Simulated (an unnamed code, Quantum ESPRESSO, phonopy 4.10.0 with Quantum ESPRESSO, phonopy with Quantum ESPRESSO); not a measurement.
# TlBr (Fm-3m): converging finite-displacement phonons

Wanted: convergence of finite-displacement phonons of TlBr (Fm-3m).

Main program and level: Quantum ESPRESSO 7.5; DFT LDA, scalar-relativistic, plane waves, JTH PAW pseudopotentials (first level).

### 1. The starting structure

Symmetry: Fm-3m, No. 225, cubic system. Conventional cell: a = 6.684 Å, b = 6.684 Å, c = 6.684 Å, α = 90.00°, β = 90.00°, γ = 90.00°. Nearest to Tl lie 6 Br at 3.34 Å. Br has 6 Tl at 3.34 Å nearest. Farther neighbours and most contacts between anions are not listed.

### 2. A first look

A cheap run with smearing and empty bands tells whether the crystal has a gap, which sets the smearing width and the k meshes later on.

This step: DFT LDA, scalar-relativistic, plane waves, PAW; PAW set soft_1 (unnamed code).

input.yaml

```yaml
crystal:
  lattice:
    - [-3.34204176, 0.0, 3.34204176]
    - [0.0, 3.34204176, 3.34204176]
    - [-3.34204176, 3.34204176, 0.0]
  atoms:
    - { symbol: Tl, position: [0.0, 0.0, 0.0] }
    - { symbol: Br, position: [0.5, 0.5, 0.5] }
kpoints:
  mp_grid: { grid: [6, 6, 6] }
hamiltonian:
  xc: lda
  pseudopotentials: { kind: paw, paw: { folder: soft_1 }, xc_functional: pbe }
scf:
  occupations: { method: gaussian, width: 0.1 }
output:
  forces: true
  stress: true
  eigenvalues: true
```

On the command line:

```
$ dft run input.yaml --threads 2 --pin off --max-ram 5120MiB --backend cpu --events-out ev --progress --plain --runs-dir out
```

Numbers of over 12 decimals in the logs are rounded to 6 here.

What it wrote:

```text
Engine: dft, x86_64-unknown-linux-gnu
Pseudopotentials: kind: paw
Pseudopotential: Tl, paw, valence charge 13, recommended cutoff 420 eV (normal), soft_1/Tl.paw
Pseudopotential: Br, paw, valence charge 7, recommended cutoff 420 eV (normal), soft_1/Br.paw
Functional definition: SPW92
  exchange = slater_x
  correlation = pw_c
Crystal: 2 atoms, lattice volume = 74.656 Å³
Basis set: ecut = 420 eV, 1459 PW (Γ)
Bands: 14, of which v1, the nominal top of the filled ones, is band 10 counted from 1 (9 counted from 0)
Symmetry: 48 space group operations
Space group: Fm-3m (ITA 225), of the structure as read, at distance tolerance 4.2e-5 Å
k-points: 16 of 216
Non-local potential: Tl, projectors of the file, l = 0: 2, l = 1: 2, l = 2: 2, l = 3: 1
Non-local potential: Br, projectors of the file, l = 0: 2, l = 1: 2, l = 2: 2
PAW form: soft (Blöchl's): semilocal exchange-correlation on the pseudo side does not see the compensation charge
[...]
E_ewald      = -1290.255146
  E_core_change = 0.065070  (= ΣΔE_core)
  E_smearing   = -0.000000  (= −TS)
  E_closure    = 0.000000  (closes the sum)
  Σ components = -13843.439221   (vs F -13843.439221, Δ=0.00e0)
--- Forces (eV/Å), atoms counted from 1 ---
  atom   1  Tl     0.00000000     0.00000000     0.00000000
  atom   2  Br    -0.00000000     0.00000000    -0.00000000
  max |Σ_I F_I| component: 2.76e-30 eV/Å
--- Stress (GPa, compression-positive) ---
       -2.345023      -0.000000      -0.000000
       -0.000000      -2.345023       0.000000
       -0.000000       0.000000      -2.345023
  P = ⅓ Tr σ = -2.3450 GPa (-23.450 kbar)
--- Band table (eV; the first three rows and the last of 16) ---
  k-point 0: bands = [... 6 lower, -0.9448, 1.8098, 1.8098, 1.8098, 9.4257, 9.4257, 9.4257, 11.3838]
  k-point 1: bands = [... 6 lower, -1.2203, 1.8462, 1.8462, 2.1882, 7.8504, 8.7078, 8.7078, 11.0791]
  k-point 2: bands = [... 6 lower, -1.6548, 1.9263, 1.9263, 2.9195, 6.1221, 7.7654, 7.7654, 11.3557]
  k-point 15: bands = [... 6 lower, -1.0004, 0.6052, 1.0346, 2.2226, 7.6030, 8.3203, 8.3305, 10.9246]
[key lines of the parts left out:]
SCF converged after 7 iterations
Free energy (F): -13843.439221 eV
Fermi energy:    4.356161 eV
```

Elapsed: 0.6 s, on 2 threads of AMD EPYC 7R43, shared host; peak memory 0.34 GiB.

Worked out from the results:

```yaml
pressure: -2.345 GPa
gap_on_the_k_mesh: 1.958 eV
volume_per_atom: 37.33 Å³
```

A gap of 2.0 eV opens on this mesh, so the crystal is taken as an insulator; the start stands at -2.3 GPa.

### 3. Relaxing the cell, Quantum ESPRESSO LDA

A level has its own equilibrium cell, which is sought here. Plane waves with JTH PAW potentials: the basis doesn't move with the atoms and converges with the cutoff.

This step: DFT LDA, scalar-relativistic, plane waves, JTH PAW pseudopotentials (Quantum ESPRESSO 7.5).

relax.py

```python
import os
import numpy as np
from ase.io import read, write
from ase.calculators.espresso import Espresso, EspressoProfile
from ase.constraints import FixSymmetry
from ase.optimize import BFGS
from ase.filters import FrechetCellFilter

def calculator(label):
    return Espresso(profile=EspressoProfile(command='mpirun -n 2 pw.x -nk 2', pseudo_dir=os.path.abspath('pseudo')), directory=label,
                    pseudopotentials={'Tl': 'Tl.upf', 'Br': 'Br.upf'}, kpts=(6, 6, 6),
                    input_data=dict(ecutwfc=70.0, ecutrho=350.0, occupations='smearing', smearing='gaussian', degauss=0.002, conv_thr=1e-10,
                                    mixing_beta=0.7, electron_maxstep=200, tprnfor=True, tstress=True))

atoms = read('POSCAR')
atoms.set_constraint(FixSymmetry(atoms, symprec=1e-3))
atoms.calc = calculator('relax')
opt = BFGS(FrechetCellFilter(atoms), trajectory='relax.traj')
if not opt.run(fmax=0.002, steps=80):
    raise RuntimeError('relaxation not converged')
print('cell', atoms.cell.cellpar().round(4), 'volume per atom', round(atoms.get_volume() / len(atoms), 4))
```

POSCAR

```
Tl Br
 1.0000000000000000
    -3.3420417599999999    0.0000000000000000    3.3420417599999999
     0.0000000000000000    3.3420417599999999    3.3420417599999999
    -3.3420417599999999    3.3420417599999999    0.0000000000000000
 Tl  Br 
   1   1
Direct
 -0.0000000000000000  0.0000000000000000 -0.0000000000000000
  0.5000000000000000  0.5000000000000000  0.5000000000000000
```

On the command line:

```
$ python relax.py
```

What it wrote:

```text
[clock times left out]
Step          Energy          fmax
BFGS:    0   -13778.739207        0.559508
BFGS:    1   -13778.751866        0.516537
BFGS:    2   -13778.803773        0.188084
BFGS:    3   -13778.810399        0.031597
BFGS:    4   -13778.810495        0.001879
cell [ 4.5362  4.5362  4.5362 60.     60.     60.    ] volume per atom 33.0022
```

Step by step:

| step | energy less that of the first step (eV) | volume (Å³) |
| --- | --- | --- |
| 1 | 0.0000 | 74.66 |
| 2 | -0.0127 | 73.77 |
| 3 | -0.0646 | 63.87 |
| 4 | -0.0712 | 66.37 |
| 5 | -0.0713 | 66.00 |

| conventional cell, symmetrised | before | after | change |
| --- | --- | --- | --- |
| a (Å) | 6.684 | 6.415 | -4.0 % |
| b (Å) | 6.684 | 6.415 | -4.0 % |
| c (Å) | 6.684 | 6.415 | -4.0 % |
| volume (Å³/atom) | 37.33 | 33.00 | -11.6 % |

The relaxed structure:

```cif
data_structure
_symmetry_space_group_name_H-M 'P 1'
_symmetry_Int_Tables_number 1
_cell_length_a 4.5362
_cell_length_b 4.5362
_cell_length_c 4.5362
_cell_angle_alpha 60.000
_cell_angle_beta 60.000
_cell_angle_gamma 60.000
_cell_volume 66.00
loop_
_atom_site_label
_atom_site_type_symbol
_atom_site_fract_x
_atom_site_fract_y
_atom_site_fract_z
_atom_site_occupancy
Tl1 Tl 0.00000 0.00000 0.00000 1
Br2 Br 0.50000 0.50000 0.50000 1
```

Numbers from this step:

| Quantity | Value |
| --- | --- |
| volume per atom | 33.00 Å³ |

The cutoff is raised for this step, since the stress converges more slowly than the forces and a low one would shrink the cell.

### 4. Displaced cells, cutoff 52 Ry

At the zone centre all cells move alike, so single atoms of the unit cell are moved, by 0.02 Å along the few directions that symmetry leaves unlike.

forces.py

```python
import os
import numpy as np
from ase.io import read, write
from ase.calculators.espresso import Espresso, EspressoProfile
from glob import glob

def calculator(label):
    return Espresso(profile=EspressoProfile(command='mpirun -n 2 pw.x -nk 2', pseudo_dir=os.path.abspath('pseudo')), directory=label,
                    pseudopotentials={'Tl': 'Tl.upf', 'Br': 'Br.upf'}, kpts=(6, 6, 6),
                    input_data=dict(ecutwfc=52.0, ecutrho=260.0, occupations='smearing', smearing='gaussian', degauss=0.002, conv_thr=1e-10,
                                    mixing_beta=0.7, electron_maxstep=200, tprnfor=True, tstress=False))

forces = []
for name in sorted(glob('POSCAR-*')):
    atoms = read(name, format='vasp')
    atoms.calc = calculator(name.replace('POSCAR', 'disp'))
    forces.append(atoms.get_forces())
    print(name, 'energy', round(atoms.get_potential_energy(), 6), 'eV  largest force', round(float(abs(forces[-1]).max()), 5), 'eV/A', flush=True)
np.save('forces.npy', np.array(forces))
```

POSCAR

```
Tl Br
 1.0000000000000000
    -3.2076041000000015    0.0000000000000000    3.2076041000000024
     0.0000000000000000    3.2076041000000028    3.2076041000000011
    -3.2076041000000015    3.2076041000000037    0.0000000000000000
 Tl  Br 
   1   1
Direct
  0.0000000000000000  0.0000000000000000 -0.0000000000000000
  0.5000000000000001  0.5000000000000000  0.5000000000000000
```

displace.py

```python
import phonopy
from phonopy.interface.calculator import read_crystal_structure, write_supercells_with_displacements

cell, info = read_crystal_structure('POSCAR', interface_mode='vasp')
ph = phonopy.Phonopy(cell, supercell_matrix=[1, 1, 1], primitive_matrix='P')
ph.generate_displacements(distance=0.02)
write_supercells_with_displacements('vasp', ph.supercell, ph.supercells_with_displacements)
ph.save('phonopy_disp.yaml')
print(len(ph.supercells_with_displacements), 'displaced supercells of', len(ph.supercell), 'atoms')
```

On the command line:

```
$ python displace.py
$ python forces.py
```

What it wrote:

```text
POSCAR-001 energy -13778.793182 eV  largest force 0.01359 eV/A
POSCAR-002 energy -13778.793182 eV  largest force 0.01379 eV/A
```

The largest force component is 0.014 eV/Å. The forces are taken at 52 Ry, well under the cutoff of the relaxation, so they carry a larger basis error.

### 5. Force constants by phonopy, cutoff 52 Ry

Forces over shifts give the constants, symmetry fills in the rest, and the drift of the forces is removed so that the acoustic modes vanish at Γ.

phonons.py

```python
import numpy as np
import phonopy

ph = phonopy.load('phonopy_disp.yaml', produce_fc=False, is_nac=False)
f = np.load('forces.npy')
ph.forces = f - f.mean(axis=1, keepdims=True)
ph.produce_force_constants()
ph.symmetrize_force_constants()
ph.run_qpoints([[0, 0, 0]])
print('THz', np.round(ph.qpoints.frequencies[0], 3))
ph.set_irreps([0, 0, 0], degeneracy_tolerance=0.05)
ph.show_irreps()
```

On the command line:

```
$ python phonons.py
```

What it wrote:

```text
THz [-0.    -0.     0.     2.029  2.029  2.029]

-------------------------------
  Irreducible representations
-------------------------------
q-point: [0. 0. 0.]
Point group: m-3m
Point group at q-point: m-3m

Original rotation matrices:

     1         2         3         4         5         6
 --------  --------  --------  --------  --------  --------
  1  0  0  -1  0  0   1  1  1  -1 -1 -1   0  1  0   0 -1  0
  0  1  0   0 -1  0   0  0 -1   0  0  1   1  0  0  -1  0  0
  0  0  1   0  0 -1  -1  0  0   1  0  0  -1 -1 -1   1  1  1

     7         8         9        10        11        12
 --------  --------  --------  --------  --------  --------
  0  0 -1   0  0  1   0  0  1   0  0 -1  -1  0  0   1  0  0
  1  1  1  -1 -1 -1  -1 -1 -1   1  1  1   0 -1  0   0  1  0
  0 -1  0   0  1  0   1  0  0  -1  0  0   1  1  1  -1 -1 -1

    13        14        15        16        17        18
 --------  --------  --------  --------  --------  --------
 -1 -1 -1   1  1  1   0 -1  0   0  1  0   0  0  1   0  0 -1
  0  0  1   0  0 -1  -1  0  0   1  0  0   0  1  0   0 -1  0
  0  1  0   0 -1  0   0  0 -1   0  0  1  -1 -1 -1   1  1  1

    19        20        21        22        23        24
 --------  --------  --------  --------  --------  --------
 -1  0  0   1  0  0  -1 -1 -1   1  1  1   0 -1  0   0  1  0
  0  0 -1   0  0  1   1  0  0  -1  0  0   1  1  1  -1 -1 -1
  0 -1  0   0  1  0   0  0  1   0  0 -1  -1  0  0   1  0  0

    25        26        27        28        29        30
 --------  --------  --------  --------  --------  --------
  1  0  0  -1  0  0   1  1  1  -1 -1 -1   0  1  0   0 -1  0
 -1 -1 -1   1  1  1   0 -1  0   0  1  0   0  0  1   0  0 -1
  0  1  0   0 -1  0   0  0 -1   0  0  1   1  0  0  -1  0  0

    31        32        33        34        35        36
 --------  --------  --------  --------  --------  --------
  0  0 -1   0  0  1  -1 -1 -1   1  1  1   0 -1  0   0  1  0
[...]
37        38        39        40        41        42
 --------  --------  --------  --------  --------  --------
[...]
43        44        45        46        47        48
 --------  --------  --------  --------  --------  --------
[...]
Transformation matrix:

-0.500  0.000 -0.500
 0.000  0.500  0.500
 0.500  0.500 -0.000

Rotation matrices after transformation matrix:

     E         i        C4        S4       C4^2       sgh
 --------  --------  --------  --------  --------  --------
[...]
C4        S4       C4^2       sgh       C2        sgd
 --------  --------  --------  --------  --------  --------
[...]
C4^2       sgh       C2        sgd       C3        S6
 --------  --------  --------  --------  --------  --------
[...]
C2        sgd       C3        S6        C4        S4
 --------  --------  --------  --------  --------  --------
[...]
C3        S6        C2        sgd       C3        S6
 --------  --------  --------  --------  --------  --------
[...]
C4        S4        C3        S6        C4        S4
 --------  --------  --------  --------  --------  --------
[...]
0  1  0   0 -1  0   0  0  1   0  0 -1   0  0  1   0  0 -1
  1  0  0  -1  0  0   1  0  0  -1  0  0   0 -1  0   0  1  0

    C3        S6        C2        sgd       C3        S6
 --------  --------  --------  --------  --------  --------
  0 -1  0   0  1  0  -1  0  0   1  0  0   0 -1  0   0  1  0
  0  0  1   0  0 -1   0  0  1   0  0 -1   0  0 -1   0  0  1
 -1  0  0   1  0  0   0  1  0   0 -1  0   1  0  0  -1  0  0

    C2        sgd       C3        S6        C4        S4
 --------  --------  --------  --------  --------  --------
 -1  0  0   1  0  0   0  1  0   0 -1  0   1  0  0  -1  0  0
  0  0 -1   0  0  1   0  0 -1   0  0  1   0  0 -1   0  0  1
  0 -1  0   0  1  0  -1  0  0   1  0  0   0  1  0   0 -1  0

Character table:

  1 (  -0.000): T1u
    ( 3,   0.0) ( 3, 180.0) ( 1,   0.0) ( 1, 180.0) ( 1, 180.0) ( 1,   0.0)
    ( 1,   0.0) ( 1, 180.0) ( 1, 180.0) ( 1,   0.0) ( 1, 180.0) ( 1,   0.0)
    ( 1, 180.0) ( 1,   0.0) ( 1, 180.0) ( 1,   0.0) ( 0,   0.0) ( 0,   0.0)
    ( 1, 180.0) ( 1,   0.0) ( 0,   0.0) ( 0,   0.0) ( 1,   0.0) ( 1, 180.0)
    ( 0,   0.0) ( 0,   0.0) ( 1, 180.0) ( 1,   0.0) ( 0,   0.0) ( 0,   0.0)
    ( 1,   0.0) ( 1, 180.0) ( 0,   0.0) ( 0,   0.0) ( 1,   0.0) ( 1, 180.0)
    ( 0,   0.0) ( 0,   0.0) ( 1, 180.0) ( 1,   0.0) ( 0,   0.0) ( 0,   0.0)
    ( 1, 180.0) ( 1,   0.0) ( 0,   0.0) ( 0,   0.0) ( 1,   0.0) ( 1, 180.0)

  4 (   2.029): T1u
    ( 3,   0.0) ( 3, 180.0) ( 1,   0.0) ( 1, 180.0) ( 1, 180.0) ( 1,   0.0)
    ( 1,   0.0) ( 1, 180.0) ( 1, 180.0) ( 1,   0.0) ( 1, 180.0) ( 1,   0.0)
    ( 1, 180.0) ( 1,   0.0) ( 1, 180.0) ( 1,   0.0) ( 0,   0.0) ( 0,   0.0)
    ( 1, 180.0) ( 1,   0.0) ( 0,   0.0) ( 0,   0.0) ( 1,   0.0) ( 1, 180.0)
    ( 0,   0.0) ( 0,   0.0) ( 1, 180.0) ( 1,   0.0) ( 0,   0.0) ( 0,   0.0)
    ( 1,   0.0) ( 1, 180.0) ( 0,   0.0) ( 0,   0.0) ( 1,   0.0) ( 1, 180.0)
    ( 0,   0.0) ( 0,   0.0) ( 1, 180.0) ( 1,   0.0) ( 0,   0.0) ( 0,   0.0)
    ( 1, 180.0) ( 1,   0.0) ( 0,   0.0) ( 0,   0.0) ( 1,   0.0) ( 1, 180.0)
```

Numbers from this step:

```
highest optical zone-centre mode (no LO-TO term) : 67.69 cm⁻¹
lowest optical zone-centre mode                  : 67.69 cm⁻¹
```

No LO-TO term; unit eigenvectors of the mass-weighted matrix. Modes at Γ, with each element's share of the kinetic energy:

| mode | frequency (cm⁻¹) | symmetry | Tl % | Br % |
| --- | --- | --- | --- | --- |
| 1 | 0.0 | T1u | 72 | 28 |
| 2 | 0.0 | T1u | 72 | 28 |
| 3 | 0.0 | T1u | 72 | 28 |
| 4 | 67.7 | T1u | 28 | 72 |
| 5 | 67.7 | T1u | 28 | 72 |
| 6 | 67.7 | T1u | 28 | 72 |

Displacements in mode 4 (67.7 cm⁻¹), the largest set to 1:
```
Tl1  0.00  0.00 -0.39
Br2  0.00  0.00  1.00
```

The lowest optical mode at Γ lies at 68 cm⁻¹.

### 6. Forces on displaced atoms, cutoff 16 Ry

The cutoff sets the plane-wave basis or, with atomic orbitals, the real-space grid on which the energy ripples as atoms move; second derivatives magnify both errors, so it is scanned.

Changes to forces.py since step 4:

```diff
@@ -9,3 +9,3 @@
                     pseudopotentials={'Tl': 'Tl.upf', 'Br': 'Br.upf'}, kpts=(6, 6, 6),
-                    input_data=dict(ecutwfc=52.0, ecutrho=260.0, occupations='smearing', smearing='gaussian', degauss=0.002, conv_thr=1e-10,
+                    input_data=dict(ecutwfc=16.0, ecutrho=80.0, occupations='smearing', smearing='gaussian', degauss=0.002, conv_thr=1e-10,
                                     mixing_beta=0.7, electron_maxstep=200, tprnfor=True, tstress=False))
```

POSCAR is that of step 4.

displace.py is that of step 4.

On the command line:

```
$ python displace.py
$ python forces.py
```

What it wrote:

```text
POSCAR-001 energy -13776.973899 eV  largest force 0.01249 eV/A
POSCAR-002 energy -13776.973897 eV  largest force 0.01296 eV/A
```

The largest force component is 0.013 eV/Å.

### 7. Force constants by phonopy, cutoff 16 Ry

phonons.py is that of step 5.

On the command line:

```
$ python phonons.py
```

What it wrote:

```text
THz [-0.     0.     0.     1.957  1.957  1.957]

-------------------------------
  Irreducible representations
-------------------------------
q-point: [0. 0. 0.]
Point group: m-3m
Point group at q-point: m-3m

Original rotation matrices:

     1         2         3         4         5         6
 --------  --------  --------  --------  --------  --------
  1  0  0  -1  0  0   1  1  1  -1 -1 -1   0  1  0   0 -1  0
  0  1  0   0 -1  0   0  0 -1   0  0  1   1  0  0  -1  0  0
  0  0  1   0  0 -1  -1  0  0   1  0  0  -1 -1 -1   1  1  1

     7         8         9        10        11        12
 --------  --------  --------  --------  --------  --------
[...]
13        14        15        16        17        18
 --------  --------  --------  --------  --------  --------
[...]
37        38        39        40        41        42
[...]
43        44        45        46        47        48
[...]
Transformation matrix:

-0.500  0.000 -0.500
 0.000  0.500  0.500
 0.500  0.500 -0.000

[...]
C4        S4       C4^2       sgh       C2        sgd
[...]
C4^2       sgh       C2        sgd       C3        S6
[...]
C2        sgd       C3        S6        C4        S4
[...]
C3        S6        C2        sgd       C3        S6
[...]
C4        S4        C3        S6        C4        S4
[...]
C3        S6        C2        sgd       C3        S6
 --------  --------  --------  --------  --------  --------
[...]
C2        sgd       C3        S6        C4        S4
 --------  --------  --------  --------  --------  --------
[...]
0  0 -1   0  0  1   0  0 -1   0  0  1   0  0 -1   0  0  1
  0 -1  0   0  1  0  -1  0  0   1  0  0   0  1  0   0 -1  0

Character table:

  1 (  -0.000): T1u
    ( 3,   0.0) ( 3, 180.0) ( 1,   0.0) ( 1, 180.0) ( 1, 180.0) ( 1,   0.0)
    ( 1,   0.0) ( 1, 180.0) ( 1, 180.0) ( 1,   0.0) ( 1, 180.0) ( 1,   0.0)
    ( 1, 180.0) ( 1,   0.0) ( 1, 180.0) ( 1,   0.0) ( 0,   0.0) ( 0,   0.0)
[...]
4 (   1.957): T1u
[...]
( 0,   0.0) ( 0,   0.0) ( 1, 180.0) ( 1,   0.0) ( 0,   0.0) ( 0,   0.0)
    ( 1, 180.0) ( 1,   0.0) ( 0,   0.0) ( 0,   0.0) ( 1,   0.0) ( 1, 180.0)
```

The highest optical mode goes from 67.7 cm⁻¹ in the first run to 65.3 cm⁻¹ in the same cell.

### 8. The two compared: Quantum ESPRESSO LDA JTH PAW 52 (own cell) and Quantum ESPRESSO LDA JTH PAW 16

Modes are matched by rank at each shared wavevector, so modes of unlike symmetry can be paired where their order differs.

Numbers from this step:

- root-mean-square difference: 2.42 cm⁻¹
- largest difference: 2.42 cm⁻¹

Mode numbers are those of the first run; the acoustic modes at Γ are left out. Frequencies side by side, by row:

| q (reciprocal lattice) | mode | Quantum ESPRESSO LDA JTH PAW 52 (own cell) (cm⁻¹) | Quantum ESPRESSO LDA JTH PAW 16 (cm⁻¹) |
| --- | --- | --- | --- |
| 0 0 0 | 4 | 67.69 | 65.27 |
| 0 0 0 | 5 | 67.69 | 65.27 |
| 0 0 0 | 6 | 67.69 | 65.27 |

The largest difference on the solved modes is 2.4 cm⁻¹, 3.6 % of the first level's highest frequency.

### 9. Forces on displaced atoms, cutoff 24 Ry

Changes to forces.py since step 6:

```diff
@@ -9,3 +9,3 @@
                     pseudopotentials={'Tl': 'Tl.upf', 'Br': 'Br.upf'}, kpts=(6, 6, 6),
-                    input_data=dict(ecutwfc=16.0, ecutrho=80.0, occupations='smearing', smearing='gaussian', degauss=0.002, conv_thr=1e-10,
+                    input_data=dict(ecutwfc=24.0, ecutrho=120.0, occupations='smearing', smearing='gaussian', degauss=0.002, conv_thr=1e-10,
                                     mixing_beta=0.7, electron_maxstep=200, tprnfor=True, tstress=False))
```

POSCAR is that of step 6.

displace.py is that of step 6.

On the command line:

```
$ python displace.py
$ python forces.py
```

What it wrote:

```text
POSCAR-001 energy -13778.585729 eV  largest force 0.01391 eV/A
POSCAR-002 energy -13778.585729 eV  largest force 0.01376 eV/A
```

The largest force component is 0.014 eV/Å.

[end of part 1 of 2]

[Host names and launcher messages were left out of these logs when they were recorded.]

[Logs are printed without paths, hosts, clocks, repeated set-up lines and the standing remarks that a program may print on its own settings, such as how far it seeks lower states.]

[Hosts, paths, dates, database ids (printed as entryN), source tags and the programs' standing remarks are cut or masked in the printed files.]
